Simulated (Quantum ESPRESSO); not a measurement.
Computed results, one entry a study.

**PbF2 (Fluorocronite): third-order response**

Symmetry: Fm-3m, No. 225, cubic system. Conventional cell: a = 5.811 Å, b = 5.811 Å, c = 5.811 Å, α = 90.00°, β = 90.00°, γ = 90.00°. Nearest to Pb lie 8 F at 2.52 Å. Nearest to F lie 4 Pb at 2.52 Å. Farther neighbours and most contacts between anions are not listed.

```xyz
3
Lattice="-2.9055 0.0000 2.9055 0.0000 2.9055 2.9055 -2.9055 2.9055 0.0000" Properties=species:S:1:pos:R:3 pbc="T T T"
Pb    0.0000    0.0000    0.0000
F    -4.3583    4.3583    4.3583
F    -1.4528    1.4528    1.4528
```

| Quantity | Value |
| --- | --- |
| method | DFT LDA, scalar-relativistic, plane waves, PseudoDojo norm-conserving pseudopotentials |
| program | Quantum ESPRESSO 8.0 development, patched |
| settings of one run | cutoff 84 Ry, 8×8×8 k-mesh, fixed occupations, response threshold 1.00e-18, field response on, Raman on, q point (0, 0, 0) |
| notes | The database entry behind the starting cell differs from later determinations by our own check (0.1 to 0.3 % short, probably kX units). These are harmonic frequencies at zero temperature: anharmonic shifts and linewidths and thermal expansion are left out. Spin-orbit coupling is left out, which can matter for the heavy elements here. |
| space group after relaxation | Fm-3m |
| volume per atom | 16.4 Å³ |
| gap on the k-mesh | 4.25 eV |
| highest optical zone-centre mode (no LO-TO term) | 261.8 cm⁻¹ |
| lowest optical zone-centre mode | 131.3 cm⁻¹ |
| highest mode moved by the LO-TO term | 334.1 cm⁻¹ |
| mean high-frequency dielectric constant | 3.44 |
| largest Born charge in size (third of the trace) | 3.23 e |
| mean static dielectric constant | 22.3 |
| imaginary optical modes at the zone centre (no q mesh in this session) | none |

The largest Raman activity of PbF2 (Fluorocronite) lies at 262 cm⁻¹ and the strongest infrared line at 131 cm⁻¹ (transverse modes). At the LDA level the optical modes of PbF2 (Fluorocronite) at the zone centre (no LO-TO term) run from 131 to 262 cm⁻¹.

Measured cost of this study's runs, whether or not they are used above (LDA, PbF2, 3 atoms), on shared hosts:

| program | run | k-mesh | cutoff | hardware | runs | wall time |
| --- | --- | --- | --- | --- | --- | --- |
| Quantum ESPRESSO's pw.x | SCF | 6×6×6 | 84 Ry | 4 MPI ranks of Intel Xeon at 2.70GHz | 1 | 5.8 s |
| Quantum ESPRESSO's pw.x | cell relaxation | 6×6×6 | 101 Ry | 4 MPI ranks of Intel Xeon at 2.70GHz | 1 | 48 s |
| Quantum ESPRESSO's pw.x | SCF | 8×8×8 | 84 Ry | 4 MPI ranks of Intel Xeon at 2.70GHz | 1 | 14 s |
| Quantum ESPRESSO's ph.x | phonons by linear response | 8×8×8 | 84 Ry | 4 MPI ranks of Intel Xeon at 2.70GHz | 1 | 15 min |
| Quantum ESPRESSO's dynmat.x | zone-centre modes, IR and Raman | 8×8×8 | 84 Ry | 1 thread of Intel Xeon at 2.70GHz | 4 | 0.64 to 0.68 s each |

Each time is that of one step. Some steps read the files of earlier runs, which need not all be listed here.

[Host names and launcher messages were left out of these logs when they were recorded.]

[Logs are printed without paths, hosts, clocks, repeated set-up lines and the standing remarks that a program may print on its own settings, such as how far it seeks lower states.]

[Hosts, paths, dates, database ids (printed as entryN), source tags and the programs' standing remarks are cut or masked in the printed files.]
